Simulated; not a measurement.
## GaP: what the settings do to the optical spectrum

How far do the settings move the optical read-outs of GaP?

Program: an electronic-structure code. Level of theory: DFT, PBE, plane-wave PAW, default files, scalar-relativistic, independent-particle optical response without local fields. Results are calculated unless marked as measured.

## 1. The structure

It takes space group F-43m (No. 216, cubic). Conventional cell: a = 5.451 Å, b = 5.451 Å, c = 5.451 Å, α = 90.00°, β = 90.00°, γ = 90.00°. Ga has 4 P at 2.36 Å nearest. Nearest to P lie 4 Ga at 2.36 Å. Farther neighbours are not listed.

## 2. Spectrum

With the density converged, the vertical transitions are summed over the zone.

input.yaml reads:

```yaml
crystal:
  lattice:
    - [0.0, 2.72525, 2.72525]
    - [2.72525, 0.0, 2.72525]
    - [2.72525, 2.72525, 0.0]
  atoms:
    - { symbol: Ga, position: [0.0, 0.0, 0.0] }
    - { symbol: P, position: [0.75, 0.75, 0.75] }
kpoints:
  mp_grid: { grid: [8, 8, 8] }
scf:
  occupations: { method: fixed }
hamiltonian:
  xc: pbe
  pseudopotentials: { kind: paw }
output:
  optics:
    e_range: [0, 14]
    de: 0.05
    sigma: 0.1
    nscf_kmesh: { grid: [8, 8, 8] }
    bands: { spectra_wanted_up_to: 14 }
```

Run with:

```console
$ dft run input.yaml --threads 4 --pin off --max-ram 8192MiB --backend cpu --events-out ev --progress --plain --runs-dir out
```

Numbers of over 12 decimals in the logs are rounded to 6 here.

The program printed:

```text
[...]
Crystal: 2 atoms, lattice volume = 40.481 Å³
Basis set: ecut = 420 eV, 749 PW (Γ)
Bands: 13, of which v1, the nominal top of the filled ones, is band 9 counted from 1 (8 counted from 0)
[...]
Space group: F-43m (ITA 216), of the structure as read, at distance tolerance 3.4e-5 Å
k-points: 29 of 512 (time reversal used)
[...]
preconditioner: auto → none  [insulator: Δε(μ)=1.630 eV  Ē_g=15.513 eV  n_scr=14 (ndim 8)  ℏωp=24.8 eV  f_vac=0.011  ε∞_Penn≈3.5]
[...]
SCF 1 converged in 9 iterations: F = -4539.547886 eV  dr2 = 7.17e-12
[...]
SCF converged after 9 iterations
Free energy (F): -4539.547886 eV
[...]
Fermi energy:    7.085932 eV
[...]
(head of the table of spectra)
# eps_inf(xx yy zz) = 10.889953 10.889953 10.889953
# eps_inf_bands = all
# eps_inf_summed_bands(xx yy zz) = 10.834375 10.834375 10.834375
# eps_inf_completed(xx yy zz) = 10.889953 10.889953 10.889953
# k_sum = mesh_cells
# eps2_relative_error = 0.0042
# eps_inf_relative_error = 0.0037
# f_sum_n_eff(xx yy zz) = 8.287614 8.287614 8.287614 of n_electrons = 18.000000
# f_sum_n_eff_momentum_only(xx yy zz) = 8.705640 8.705640 8.705640
# n_bands = 24
# n_bands_set_by = photon_energy
# valid_up_to_ev = 22.568696
# evaluated_top_ev = 42.200000
# all_electron_strengths = true
# band_completion = completed
# lanczos_steps = 7
# wanted_up_to_ev = 14.000000
# change_inside_cells = 0.0001 (estimated)
```

It took 3.3 s on 4 threads of Intel Xeon at 2.60GHz (Ice Lake), shared host; peak memory 0.57 GiB; 11 s of CPU time.

Read-outs, printed or worked out from the files:

| Quantity | Value |
| --- | --- |
| electronic dielectric constant ε∞, mean over x, y and z (by symmetry where fewer were run) | 10.89 |
| absorption onset, first axis (α over 10⁴ cm⁻¹, or the direct gap if that lies higher) | 1.906 eV |
| main peak of Im epsilon, first axis | 4.480 eV |
| photocurrent from vertical transitions in a film 500 nm thick on a perfect mirror (two passes), AM1.5G, no front reflection, all carriers collected | 16.67 mA/cm² |
| least direct gap on the mesh | 1.828 eV |
| bands summed | 24 |
| spectra valid up to | 22.57 eV |
| program's estimate of the k-sum error in Im epsilon | 0.42 % |
| electrons in the f-sum | 8.288 |

The Im ε, any direction has structure finer than the step of the table below, so its rows give means over 0.5 eV, whole bins alone (the curve runs from 0 to 14 eV). Peaks (eV: height): 4.50: 41.8.

The Im ε, any direction by photon energy; means over each step:

```
photon energy (eV)  Im ε, any direction
               1.5              0.00264
               2.0                0.592
               2.5                 2.30
               3.0                 12.5
               3.5                 11.3
               4.0                 17.6
               4.5                 31.2
               5.0                 14.8
               5.5                 12.1
               6.0                 10.6
               6.5                 6.57
               7.0                 4.61
               7.5                 3.37
               8.0                 2.63
               8.5                 2.55
               9.0                 2.16
               9.5                 1.63
              10.0                 1.47
              10.5                 1.11
              11.0                0.901
              11.5                0.726
              12.0                0.597
              12.5                0.540
              13.0                0.428
              13.5                0.361
```

## 3. Scissors of 0.4 eV

The gap is opened by hand; the transitions move up and the static response falls.

Changes to input.yaml since step 2:

```diff
@@ -20,2 +20,3 @@
     sigma: 0.1
+    scissors: 0.4
     nscf_kmesh: { grid: [8, 8, 8] }
```

The program printed:

```text
[...]
Crystal: 2 atoms, lattice volume = 40.481 Å³
Basis set: ecut = 420 eV, 749 PW (Γ)
Bands: 13, of which v1, the nominal top of the filled ones, is band 9 counted from 1 (8 counted from 0)
[...]
k-points: 29 of 512 (time reversal used)
[...]
SCF 1 converged in 9 iterations: F = -4539.547886 eV  dr2 = 7.17e-12
[...]
SCF converged after 9 iterations
Free energy (F): -4539.547886 eV
[...]
Fermi energy:    7.085932 eV
[...]
(head of the table of spectra)
# eps_inf(xx yy zz) = 10.052181 10.052181 10.052181
# eps_inf_bands = all
# eps_inf_summed_bands(xx yy zz) = 9.995259 9.995259 9.995259
# eps_inf_completed(xx yy zz) = 10.052181 10.052181 10.052181
# k_sum = mesh_cells
# eps2_relative_error = 0.0042
# eps_inf_relative_error = 0.0038
# f_sum_n_eff(xx yy zz) = 8.225336 8.225336 8.225336 of n_electrons = 18.000000
# f_sum_n_eff_momentum_only(xx yy zz) = 8.663000 8.663000 8.663000
# n_bands = 23
# n_bands_set_by = photon_energy
# valid_up_to_ev = 21.038896
# evaluated_top_ev = 39.900000
# all_electron_strengths = true
# band_completion = completed
# lanczos_steps = 7
# wanted_up_to_ev = 14.000000
# change_inside_cells = 0.0001 (estimated)
```

Wall time 3.2 s (4 threads); peak memory 0.55 GiB.

Numbers from this step:

* electronic dielectric constant ε∞, mean over x, y and z (by symmetry where fewer were run): 10.05
* absorption onset, first axis (α over 10⁴ cm⁻¹, or the direct gap if that lies higher): 2.281 eV
* main peak of Im epsilon, first axis: 4.880 eV
* photocurrent from vertical transitions in a film 500 nm thick on a perfect mirror (two passes), AM1.5G, no front reflection, all carriers collected: 9.097 mA/cm²
* least direct gap on the mesh: 2.228 eV
* bands summed: 23
* spectra valid up to: 21.04 eV
* electrons in the f-sum: 8.225

The Im ε has structure finer than the step of the table below, so its rows give means over 0.5 eV, whole bins alone (the curve runs from 0 to 14 eV). Peaks (eV: height): base run 4.50: 41.8; scissors of 0.4 eV 4.90: 41.8.

The runs together. Im ε against photon energy; means over each step:

```
photon energy (eV)  base run  scissors of 0.4 eV
               1.5   0.00264                   0
               2.0     0.592              0.0267
               2.5      2.30               0.805
               3.0      12.5                4.10
               3.5      11.3                12.8
               4.0      17.6                11.6
               4.5      31.2                20.1
               5.0      14.8                29.8
               5.5      12.1                13.5
               6.0      10.6                12.5
               6.5      6.57                9.31
               7.0      4.61                6.13
               7.5      3.37                4.30
               8.0      2.63                3.19
               8.5      2.55                2.51
               9.0      2.16                2.59
               9.5      1.63                2.00
              10.0      1.47                1.61
              10.5      1.11                1.39
              11.0     0.901                1.07
              11.5     0.726               0.860
              12.0     0.597               0.698
              12.5     0.540               0.581
              13.0     0.428               0.522
              13.5     0.361               0.410
```

ε∞ goes from 10.9 to 10.1, the least direct gap goes from 1.83 to 2.23 eV, the onset goes from 1.91 to 2.28 eV and the main peak goes from 4.48 to 4.88 eV, at about the same cost.

## 4. Scissors of 0.8 eV

A scissors shift moves all empty bands up rigidly, as a cheap stand-in for the quasiparticle correction.

Changes to input.yaml since step 3:

```diff
@@ -20,3 +20,3 @@
     sigma: 0.1
-    scissors: 0.4
+    scissors: 0.8
     nscf_kmesh: { grid: [8, 8, 8] }
```

The program printed:

```text
[...]
Crystal: 2 atoms, lattice volume = 40.481 Å³
Basis set: ecut = 420 eV, 749 PW (Γ)
Bands: 13, of which v1, the nominal top of the filled ones, is band 9 counted from 1 (8 counted from 0)
[...]
k-points: 29 of 512 (time reversal used)
[...]
SCF 1 converged in 9 iterations: F = -4539.547886 eV  dr2 = 7.17e-12
[...]
SCF converged after 9 iterations
Free energy (F): -4539.547886 eV
[...]
Fermi energy:    7.085932 eV
[...]
(head of the table of spectra)
# eps_inf(xx yy zz) = 9.354835 9.354835 9.354835
# eps_inf_bands = all
# eps_inf_summed_bands(xx yy zz) = 9.298281 9.298281 9.298281
# eps_inf_completed(xx yy zz) = 9.354835 9.354835 9.354835
# k_sum = mesh_cells
# eps2_relative_error = 0.0042
# eps_inf_relative_error = 0.0038
# f_sum_n_eff(xx yy zz) = 8.225336 8.225336 8.225336 of n_electrons = 18.000000
# f_sum_n_eff_momentum_only(xx yy zz) = 8.663000 8.663000 8.663000
# n_bands = 23
# n_bands_set_by = photon_energy
# valid_up_to_ev = 21.438896
# evaluated_top_ev = 40.300000
# all_electron_strengths = true
# band_completion = completed
# lanczos_steps = 7
# wanted_up_to_ev = 14.000000
# change_inside_cells = 0.0001 (estimated)
```

Elapsed: 3.3 s, on 4 threads; peak memory 0.55 GiB; 11 s of CPU time.

Numbers from this step:

* electronic dielectric constant ε∞, mean over x, y and z (by symmetry where fewer were run): 9.355
* absorption onset, first axis (α over 10⁴ cm⁻¹, or the direct gap if that lies higher): 2.664 eV
* main peak of Im epsilon, first axis: 5.280 eV
* photocurrent from vertical transitions in a film 500 nm thick on a perfect mirror (two passes), AM1.5G, no front reflection, all carriers collected: 4.235 mA/cm²
* least direct gap on the mesh: 2.628 eV
* spectra valid up to: 21.44 eV

The Im ε has structure finer than the step of the table below, so its rows give means over 0.5 eV, whole bins alone (the curve runs from 0 to 14 eV). Peaks (eV: height): base run 4.50: 41.8; scissors of 0.8 eV 5.30: 41.8.

The runs together. The Im ε by photon energy; means over each step:

```
photon energy (eV)  base run  scissors of 0.8 eV
               1.5   0.00264                   0
               2.0     0.592                   0
               2.5      2.30               0.101
               3.0      12.5                1.02
               3.5      11.3                6.54
               4.0      17.6                12.3
               4.5      31.2                12.6
               5.0      14.8                24.0
               5.5      12.1                25.9
               6.0      10.6                12.7
               6.5      6.57                12.5
               7.0      4.61                8.31
               7.5      3.37                5.72
               8.0      2.63                4.03
               8.5      2.55                3.04
               9.0      2.16                2.44
               9.5      1.63                2.57
              10.0      1.47                1.87
              10.5      1.11                1.59
              11.0     0.901                1.31
              11.5     0.726                1.03
              12.0     0.597               0.822
              12.5     0.540               0.669
              13.0     0.428               0.570
              13.5     0.361               0.500
```

ε∞ goes from 10.9 to 9.35, the least direct gap goes from 1.83 to 2.63 eV, the onset goes from 1.91 to 2.66 eV and the main peak goes from 4.48 to 5.28 eV, at about the same cost.

## 5. Scissors of 1.2 eV

Changes to input.yaml since step 4:

```diff
@@ -20,3 +20,3 @@
     sigma: 0.1
-    scissors: 0.8
+    scissors: 1.2
     nscf_kmesh: { grid: [8, 8, 8] }
```

The program printed:

```text
[...]
Crystal: 2 atoms, lattice volume = 40.481 Å³
Basis set: ecut = 420 eV, 749 PW (Γ)
Bands: 13, of which v1, the nominal top of the filled ones, is band 9 counted from 1 (8 counted from 0)
[...]
k-points: 29 of 512 (time reversal used)
[...]
SCF 1 converged in 9 iterations: F = -4539.547886 eV  dr2 = 7.17e-12
[...]
SCF converged after 9 iterations
Free energy (F): -4539.547886 eV
[...]
Fermi energy:    7.085932 eV
[...]
(head of the table of spectra)
# eps_inf(xx yy zz) = 8.763784 8.763784 8.763784
# eps_inf_bands = all
# eps_inf_summed_bands(xx yy zz) = 8.705585 8.705585 8.705585
# eps_inf_completed(xx yy zz) = 8.763784 8.763784 8.763784
# k_sum = mesh_cells
# eps2_relative_error = 0.0042
# eps_inf_relative_error = 0.0038
# f_sum_n_eff(xx yy zz) = 8.159784 8.159784 8.159784 of n_electrons = 18.000000
# f_sum_n_eff_momentum_only(xx yy zz) = 8.615368 8.615368 8.615368
# n_bands = 22
# n_bands_set_by = photon_energy
# valid_up_to_ev = 20.137090
# evaluated_top_ev = 40.450000
# all_electron_strengths = true
# band_completion = completed
# lanczos_steps = 7
# wanted_up_to_ev = 14.000000
# change_inside_cells = 0.0001 (estimated)
```

Run time: 3.3 s. Hardware: 4 threads; peak memory 0.55 GiB.

Read-outs, printed or worked out from the files:

- electronic dielectric constant ε∞, mean over x, y and z (by symmetry where fewer were run): 8.764
- absorption onset, first axis (α over 10⁴ cm⁻¹, or the direct gap if that lies higher): 3.051 eV
- main peak of Im epsilon, first axis: 5.680 eV
- photocurrent from vertical transitions in a film 500 nm thick on a perfect mirror (two passes), AM1.5G, no front reflection, all carriers collected: 1.538 mA/cm²
- least direct gap on the mesh: 3.028 eV
- bands summed: 22
- spectra valid up to: 20.14 eV
- electrons in the f-sum: 8.160

The Im ε has structure finer than the step of the table below, so its rows give means over 0.5 eV, whole bins alone (the curve runs from 0 to 14 eV). Peaks (eV: height): base run 4.50: 41.8; scissors of 1.2 eV 5.70: 41.8.

The runs together. Im ε against photon energy; means over each step:

```
photon energy (eV)  base run  scissors of 1.2 eV
               1.5   0.00264                   0
               2.0     0.592                   0
               2.5      2.30                   0
               3.0      12.5               0.227
               3.5      11.3                1.25
               4.0      17.6                8.90
               4.5      31.2                11.8
               5.0      14.8                14.0
               5.5      12.1                28.5
               6.0      10.6                20.6
               6.5      6.57                12.2
               7.0      4.61                12.2
               7.5      3.37                7.61
               8.0      2.63                5.33
               8.5      2.55                3.78
               9.0      2.16                2.89
               9.5      1.63                2.44
              10.0      1.47                2.47
              10.5      1.11                1.76
              11.0     0.901                1.57
              11.5     0.726                1.23
              12.0     0.597               0.985
              12.5     0.540               0.787
              13.0     0.428               0.642
              13.5     0.361               0.562
```

ε∞ goes from 10.9 to 8.76, the least direct gap goes from 1.83 to 3.03 eV, the onset goes from 1.91 to 3.05 eV and the main peak goes from 4.48 to 5.68 eV, at about the same cost.

## 6. Scissors of 1.6 eV

Changes to input.yaml since step 5:

```diff
@@ -20,3 +20,3 @@
     sigma: 0.1
-    scissors: 1.2
+    scissors: 1.6
     nscf_kmesh: { grid: [8, 8, 8] }
```

The program printed:

```text
[...]
Crystal: 2 atoms, lattice volume = 40.481 Å³
Basis set: ecut = 420 eV, 749 PW (Γ)
Bands: 13, of which v1, the nominal top of the filled ones, is band 9 counted from 1 (8 counted from 0)
[...]
k-points: 29 of 512 (time reversal used)
[...]
SCF 1 converged in 9 iterations: F = -4539.547886 eV  dr2 = 7.17e-12
[...]
SCF converged after 9 iterations
Free energy (F): -4539.547886 eV
[...]
Fermi energy:    7.085932 eV
[...]
(head of the table of spectra)
# eps_inf(xx yy zz) = 8.255576 8.255576 8.255576
# eps_inf_bands = all
# eps_inf_summed_bands(xx yy zz) = 8.197565 8.197565 8.197565
# eps_inf_completed(xx yy zz) = 8.255576 8.255576 8.255576
# k_sum = mesh_cells
# eps2_relative_error = 0.0042
# eps_inf_relative_error = 0.0039
# f_sum_n_eff(xx yy zz) = 8.159784 8.159784 8.159784 of n_electrons = 18.000000
# f_sum_n_eff_momentum_only(xx yy zz) = 8.615368 8.615368 8.615368
# n_bands = 22
# n_bands_set_by = photon_energy
# valid_up_to_ev = 20.537090
# evaluated_top_ev = 40.850000
# all_electron_strengths = true
# band_completion = completed
# lanczos_steps = 6
# wanted_up_to_ev = 14.000000
# change_inside_cells = 0.0000 (estimated)
```

The job ended after 3.1 s (4 threads; peak memory 0.55 GiB).

Numbers from this step:

* electronic dielectric constant ε∞, mean over x, y and z (by symmetry where fewer were run): 8.256
* absorption onset, first axis (α over 10⁴ cm⁻¹, or the direct gap if that lies higher): 3.440 eV
* main peak of Im epsilon, first axis: 6.080 eV
* photocurrent from vertical transitions in a film 500 nm thick on a perfect mirror (two passes), AM1.5G, no front reflection, all carriers collected: 0.4994 mA/cm²
* least direct gap on the mesh: 3.428 eV
* spectra valid up to: 20.54 eV

The Im ε has structure finer than the step of the table below, so its rows give means over 0.5 eV, whole bins alone (the curve runs from 0 to 14 eV). Peaks (eV: height): base run 4.50: 41.8; scissors of 1.6 eV 6.10: 41.8.

The runs together. The Im ε by photon energy; means over each step:

```
photon energy (eV)  base run  scissors of 1.6 eV
               1.5   0.00264                   0
               2.0     0.592                   0
               2.5      2.30                   0
               3.0      12.5              6.4e-5
               3.5      11.3               0.392
               4.0      17.6                1.56
               4.5      31.2                11.0
               5.0      14.8                11.4
               5.5      12.1                15.7
               6.0      10.6                30.9
               6.5      6.57                17.0
               7.0      4.61                11.9
               7.5      3.37                11.6
               8.0      2.63                7.05
               8.5      2.55                4.95
               9.0      2.16                3.56
               9.5      1.63                2.75
              10.0      1.47                2.49
              10.5      1.11                2.32
              11.0     0.901                1.68
              11.5     0.726                1.53
              12.0     0.597                1.16
              12.5     0.540               0.944
              13.0     0.428               0.755
              13.5     0.361               0.618
```

ε∞ goes from 10.9 to 8.26, the least direct gap goes from 1.83 to 3.43 eV, the onset goes from 1.91 to 3.44 eV and the main peak goes from 4.48 to 6.08 eV, at about the same cost.

(Part 1 of 2 ends here.)

[Logs are printed without paths, hosts, clocks, repeated set-up lines and the standing remarks that a program may print on its own settings, such as how far it seeks lower states.]

[Hosts, paths, dates, database ids (printed as entryN), source tags and the programs' standing remarks are cut or masked in the printed files.]
